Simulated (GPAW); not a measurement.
# Quasiparticle gap of ZrSe2 (P-3m1) in GPAW

How does a plane-wave GW calculation on ZrSe2 (P-3m1) run from the first input to the gap?

Calculated with GPAW 26.7.0; LDA and many-body steps on it, plane waves.

Report form: the programs' logs are mostly left out.

The database entry behind the starting cell differs from later determinations by our own check (c about 0.8 % long), so it need not match the best structure at ambient conditions.

**1. The structure**

The structure is trigonal, space group P-3m1 (No. 164). The conventional cell has a = 3.798 Å, b = 3.798 Å, c = 6.192 Å, α = 90.00°, β = 90.00°, γ = 120.00°. Zr has 6 Se at 2.68 Å nearest. Nearest to Se lie 3 Zr at 2.68 Å. Farther neighbours and most contacts between anions are not listed.

The cell and positions come from the Crystallography Open Database and are kept as given unless a step says otherwise.

**2. Ground state**

This step: GPAW 26.7.0; DFT, LDA, plane waves, PAW.

The ground-state density comes first.

The input, run.py:

```python
import json
import numpy as np
from gpaw.mpi import world
from ase import Atoms
from gpaw import GPAW, PW, FermiDirac

atoms = Atoms(['Zr', 'Se', 'Se'],
    cell=[[3.7980000000, 0.0000000000, 0.0000000000],
      [-1.8990000000, 3.2891644836, 0.0000000000],
      [0.0000000000, 0.0000000000, 6.1920000000]],
    scaled_positions=[[0.0000000000, 0.0000000000, 0.0000000000],
      [0.3333333333, 0.6666666667, 0.2500000000],
      [0.6666666667, 0.3333333333, 0.7500000000]],
    pbc=(True, True, True))
calc = GPAW(mode=PW(450),
    xc='LDA',
    kpts={'size': (6, 6, 4), 'gamma': True},
    occupations=FermiDirac(0.001),
    nbands=-7,
    convergence={'density': 1e-6, 'bands': -3},
    maxiter=100,
    txt='gs.txt')
atoms.calc = calc
res = {'energy': atoms.get_potential_energy()}
kpts = calc.get_ibz_k_points()
res['kpts'] = kpts
res['eigenvalues'] = [calc.get_eigenvalues(kpt=k) for k in range(len(kpts))]
res['n_electrons'] = calc.get_number_of_electrons()
calc.write('gs.gpw')

if world.rank == 0:
    with open('result.json', 'w') as f:
        json.dump(res, f, default=lambda x: x.tolist())
```

Launch:

```
> mpirun -n 4 gpaw python run.py
```

Elapsed: 4.4 s, on 4 MPI ranks of Intel Xeon 6975P-C (Granite Rapids), shared host; peak memory 0.68 GiB; 17 s of CPU time.

Numbers from this step:

```yaml
total_energy: -20.47 eV
gap: 0.2860 eV
k_of_the_valence_top: 0, 0, 0
k_of_the_conduction_bottom: 0.5, 0.5, 0.5
least_direct_gap: 0.9678 eV
```

The gap is indirect, with the least direct gap 0.68 eV higher.

**3. Bands along the symmetry lines**

The cheap functional maps the bands first; the places of the edges decide which points the dearer methods must see.

The input, run.py:

```python
import json
import numpy as np
from gpaw.mpi import world
from gpaw import GPAW

path = [[0.000000, 0.000000, 0.000000],
    [0.062500, 0.000000, 0.000000],
    [0.125000, 0.000000, 0.000000],
    [0.187500, 0.000000, 0.000000],
    [0.250000, 0.000000, 0.000000],
    [0.312500, 0.000000, 0.000000],
    [0.375000, 0.000000, 0.000000],
    [0.437500, 0.000000, 0.000000],
    [0.500000, 0.000000, 0.000000],
    [0.479167, 0.041667, 0.000000],
    [0.458333, 0.083333, 0.000000],
    [0.437500, 0.125000, 0.000000],
    [0.416667, 0.166667, 0.000000],
    [0.395833, 0.208333, 0.000000],
    [0.375000, 0.250000, 0.000000],
    [0.354167, 0.291667, 0.000000],
    [0.333333, 0.333333, 0.000000],
    [0.291667, 0.291667, 0.000000],
    [0.250000, 0.250000, 0.000000],
    [0.208333, 0.208333, 0.000000],
    [0.166667, 0.166667, 0.000000],
    [0.125000, 0.125000, 0.000000],
    [0.083333, 0.083333, 0.000000],
    [0.041667, 0.041667, 0.000000],
    [0.000000, 0.000000, 0.000000],
    [0.000000, 0.000000, 0.062500],
    [0.000000, 0.000000, 0.125000],
    [0.000000, 0.000000, 0.187500],
    [0.000000, 0.000000, 0.250000],
    [0.000000, 0.000000, 0.312500],
    [0.000000, 0.000000, 0.375000],
    [0.000000, 0.000000, 0.437500],
    [0.000000, 0.000000, 0.500000],
    [0.062500, 0.000000, 0.500000],
    [0.125000, 0.000000, 0.500000],
    [0.187500, 0.000000, 0.500000],
    [0.250000, 0.000000, 0.500000],
    [0.312500, 0.000000, 0.500000],
    [0.375000, 0.000000, 0.500000],
    [0.437500, 0.000000, 0.500000],
    [0.500000, 0.000000, 0.500000],
    [0.479167, 0.041667, 0.500000],
    [0.458333, 0.083333, 0.500000],
    [0.437500, 0.125000, 0.500000],
    [0.416667, 0.166667, 0.500000],
    [0.395833, 0.208333, 0.500000],
    [0.375000, 0.250000, 0.500000],
    [0.354167, 0.291667, 0.500000],
    [0.333333, 0.333333, 0.500000],
    [0.291667, 0.291667, 0.500000],
    [0.250000, 0.250000, 0.500000],
    [0.208333, 0.208333, 0.500000],
    [0.166667, 0.166667, 0.500000],
    [0.125000, 0.125000, 0.500000],
    [0.083333, 0.083333, 0.500000],
    [0.041667, 0.041667, 0.500000],
    [0.000000, 0.000000, 0.500000],
    [0.500000, 0.000000, 0.500000],
    [0.500000, 0.000000, 0.437500],
    [0.500000, 0.000000, 0.375000],
    [0.500000, 0.000000, 0.312500],
    [0.500000, 0.000000, 0.250000],
    [0.500000, 0.000000, 0.187500],
    [0.500000, 0.000000, 0.125000],
    [0.500000, 0.000000, 0.062500],
    [0.500000, 0.000000, 0.000000],
    [0.333333, 0.333333, 0.500000],
    [0.333333, 0.333333, 0.437500],
    [0.333333, 0.333333, 0.375000],
    [0.333333, 0.333333, 0.312500],
    [0.333333, 0.333333, 0.250000],
    [0.333333, 0.333333, 0.187500],
    [0.333333, 0.333333, 0.125000],
    [0.333333, 0.333333, 0.062500],
    [0.333333, 0.333333, 0.000000]]
calc = GPAW('gs.gpw').fixed_density(kpts=path,
    symmetry='off',
    nbands=22,
    convergence={'bands': 18},
    txt='bands.txt')
res = {}
kpts = calc.get_ibz_k_points()
res['kpts'] = kpts
res['eigenvalues'] = [calc.get_eigenvalues(kpt=k) for k in range(len(kpts))]
res['n_electrons'] = calc.get_number_of_electrons()

if world.rank == 0:
    with open('result.json', 'w') as f:
        json.dump(res, f, default=lambda x: x.tolist())
```

Launch:

```
> mpirun -n 4 gpaw python run.py
```

Wall time 6.3 s (4 MPI ranks); peak memory 0.77 GiB; 24 s of CPU time.

Numbers from this step:

- gap: 0.2790 eV
- k of the valence top: 0.0625, 0, 0
- k of the conduction bottom: 0.5, 0, 0.5
- least direct gap: 0.9678 eV

The gap is 0.279 eV, −0.007 eV from the run before at this level.

The electronic bands at the labelled points (eV, zero at the top of the highest filled band):

| point | band 9 | band 10 | band 11 | band 12 | band 13 | band 14 | band 15 | band 16 |
| --- | --- | --- | --- | --- | --- | --- | --- | --- |
| Γ | -2.74 | -0.06 | -0.06 | -0.01 | 0.96 | 0.96 | 1.48 | 4.31 |
| halfway | -2.75 | -2.51 | -1.13 | -0.65 | 0.78 | 2.03 | 2.20 | 4.16 |
| M | -2.70 | -2.51 | -2.16 | -1.37 | 0.48 | 2.42 | 2.75 | 4.76 |
| halfway | -2.60 | -2.43 | -2.40 | -1.83 | 1.28 | 2.42 | 2.56 | 4.15 |
| K | -3.58 | -2.33 | -2.33 | -1.75 | 1.59 | 2.52 | 2.52 | 4.01 |
| halfway | -3.12 | -2.41 | -1.83 | -0.75 | 1.17 | 1.94 | 2.49 | 3.64 |
| Γ | -2.74 | -0.06 | -0.06 | -0.01 | 0.96 | 0.96 | 1.48 | 4.31 |
| halfway | -2.71 | -1.05 | -0.14 | -0.14 | 0.95 | 0.95 | 1.76 | 4.50 |
| A | -2.69 | -2.13 | -0.22 | -0.22 | 0.93 | 0.93 | 1.86 | 4.71 |
| halfway | -2.54 | -2.30 | -1.10 | -1.02 | 0.73 | 2.10 | 2.60 | 3.62 |
| L | -2.69 | -2.54 | -1.06 | -0.98 | 0.28 | 2.42 | 2.73 | 4.46 |
| halfway | -2.62 | -2.58 | -1.95 | -1.36 | 0.97 | 2.39 | 2.46 | 4.17 |
| H | -3.40 | -2.39 | -2.01 | -2.01 | 1.65 | 2.11 | 2.11 | 4.84 |
| halfway | -2.58 | -2.06 | -1.88 | -0.99 | 1.37 | 1.58 | 2.78 | 3.81 |
| A | -2.69 | -2.13 | -0.22 | -0.22 | 0.93 | 0.93 | 1.86 | 4.71 |
| jump to L | -2.69 | -2.54 | -1.06 | -0.98 | 0.28 | 2.42 | 2.73 | 4.46 |
| halfway | -2.61 | -2.56 | -1.55 | -1.21 | 0.42 | 2.42 | 2.74 | 4.73 |
| M | -2.70 | -2.51 | -2.16 | -1.37 | 0.48 | 2.42 | 2.75 | 4.76 |
| jump to H | -3.40 | -2.39 | -2.01 | -2.01 | 1.65 | 2.11 | 2.11 | 4.84 |
| halfway | -3.63 | -2.16 | -2.16 | -2.04 | 1.62 | 2.29 | 2.29 | 4.41 |
| K | -3.58 | -2.33 | -2.33 | -1.75 | 1.59 | 2.52 | 2.52 | 4.01 |

**4. Empty states on the mesh, 6×6×4 mesh, 506 bands**

The sums over transitions need many empty states on a uniform mesh; this step solves for them.

The input, run.py:

```python
import json
import numpy as np
from gpaw.mpi import world
from gpaw import GPAW

calc = GPAW('gs.gpw').fixed_density(kpts={'size': (6, 6, 4), 'gamma': True},
    parallel={'domain': 1, 'band': 1},
    txt='nscf.txt')
calc.diagonalize_full_hamiltonian(nbands=506)
calc.write('full.gpw', mode='all')
res = {}
kpts = calc.get_ibz_k_points()
res['kpts'] = kpts
res['eigenvalues'] = [calc.get_eigenvalues(kpt=k) for k in range(len(kpts))]
res['n_electrons'] = calc.get_number_of_electrons()

if world.rank == 0:
    with open('result.json', 'w') as f:
        json.dump(res, f, default=lambda x: x.tolist())
```

Launch:

```
> mpirun -n 4 gpaw python run.py
```

It took 19 s on 4 MPI ranks; peak memory 1.8 GiB.

This step gave:

- gap: 0.2860 eV
- k of the valence top: 0, 0, 0
- k of the conduction bottom: 0.5, 0.5, 0.5
- least direct gap: 0.9678 eV
- k points computed: 24
- lowest point of the top converged band, above the valence top: 185.1391 eV

On this mesh the gap is 0.286 eV.

**5. Screening and self-energy, 6×6×4 mesh, 230 bands, screening to 120 eV**

Now the one-shot GW correction: screening in the RPA, then the self-energy of the levels asked for.

This step: G0W0 on LDA, plane waves, PAW.

The input, run.py:

```python
import json
import numpy as np
from gpaw.mpi import world
from gpaw.response.g0w0 import G0W0

gw = G0W0('full.gpw',
    filename='gw',
    kpts=[0, 23],
    bands=(10, 14),
    ecut=120,
    nbands=230,
    integrate_gamma='WS',
    ppa=True)
gw.calculate()
res = {mode: {k: v for k, v in r.items() if k != 'sigma_eskwn'}
       for mode, r in gw.all_results.items()}

if world.rank == 0:
    with open('result.json', 'w') as f:
        json.dump(res, f, default=lambda x: x.tolist())
```

Launch:

```
> mpirun -n 4 gpaw python run.py
```

The job ended after 4 min (4 MPI ranks; peak memory 1.8 GiB).

This step gave:

```yaml
g0w0_gap_on_the_points_computed: 1.164 eV
least_direct_g0w0_gap_on_the_computed_points: 2.061 eV
z_at_the_valence_top: 0.7814
z_at_the_conduction_bottom: 0.7825
starting_gap_on_the_mesh: 0.2860 eV
k_of_the_valence_top: 0, 0, 0
k_of_the_conduction_bottom: 0.5, 0.5, 0.5
```

The gap on the mesh goes from 0.29 eV to 1.16 eV, a correction of +0.88 eV.

Limits: finite bands, cutoff and mesh; no spin-orbit coupling; coarse k mesh. v1 is the top filled band, c1 the lowest empty one. Levels before and after the correction, in eV, zero at the valence-band top of each column:

|  | conduction bottom | valence top |
| --- | --- | --- |
| Kohn-Sham | 0.29 | 0.00 |
| G0W0 | 1.16 | 0.00 |

|  | level | energy (eV) |
| --- | --- | --- |
| Kohn-Sham | Γ v2 | -0.050 |
| Kohn-Sham | Γ v1 | 0.000 |
| Kohn-Sham | Γ c1-c2 | 0.968 |
| Kohn-Sham | (0.5 0.5 0.5) v2 | -1.048 |
| Kohn-Sham | (0.5 0.5 0.5) v1 | -0.972 |
| Kohn-Sham | (0.5 0.5 0.5) c1 | 0.286 |
| Kohn-Sham | (0.5 0.5 0.5) c2 | 2.422 |
| G0W0 | Γ v2 | -0.042 |
| G0W0 | Γ v1 | 0.000 |
| G0W0 | Γ c1-c2 | 2.061 |
| G0W0 | (0.5 0.5 0.5) v2 | -1.159 |
| G0W0 | (0.5 0.5 0.5) v1 | -1.068 |
| G0W0 | (0.5 0.5 0.5) c1 | 1.164 |
| G0W0 | (0.5 0.5 0.5) c2 | 3.769 |

**6. Where the time went**

Times are wall times on 4 MPI ranks of Intel Xeon 6975P-C (Granite Rapids), shared host, good to a factor of about two.

| step | time | share | memory (GiB) |
| --- | --- | --- | --- |
| ground state | 4.4 s | 2 % | 0.68 |
| bands along the symmetry lines | 6.3 s | 2 % | 0.77 |
| empty states on the mesh | 19 s | 7 % | 1.8 |
| screening and self-energy | 4 min | 89 % | 1.8 |

**7. What came out**

| Quantity | Value |
| --- | --- |
| LDA gap | 0.28 eV, indirect |
| G0W0 gap on the mesh | 1.16 eV |
| GW settings | 6×6×4 mesh, 230 bands, screening to 120 eV, Godby-Needs plasmon pole |
| known limits | not at the basis limit; no spin-orbit coupling; coarse k mesh |

What this shows: G0W0 moves the gap on the mesh from 0.29 eV to 1.16 eV (+0.88 eV), with Z of 0.78 and 0.78 at the edges. Only 2 of the mesh's irreducible points were corrected, so a valley elsewhere could overtake. The dearest step here is «screening and self-energy». Bands and cutoff are finite, so the gap is not at the basis limit. The miss can reach some tenths of an eV and take either sign; the mesh is an error of its own. These stock PAW sets were not made for GW; the filled d or f shell of Se lies in the frozen core, which bears on start and correction. In the G0W0 run levels were corrected at 2 k points alone, so a gap called «on the mesh» is the least over those, and an edge elsewhere would be missed. The 6×6×4 mesh is coarse for this cell, which bears on the long-range parts of exchange and screening. The many-body steps are scalar-relativistic: spin-orbit coupling is not in them.

[Paths, hosts, dates, memory and timing lines, banners, echoed tables and standing remarks are left out of the program output.]

[Logs are printed without paths, hosts, clocks, repeated set-up lines and the standing remarks that a program may print on its own settings, such as how far it seeks lower states.]

[Runs of the session that timed out or met a known fault of the program may be left out.]

[Hosts, paths, dates, database ids (printed as entryN), source tags and the programs' standing remarks are cut or masked in the printed files.]
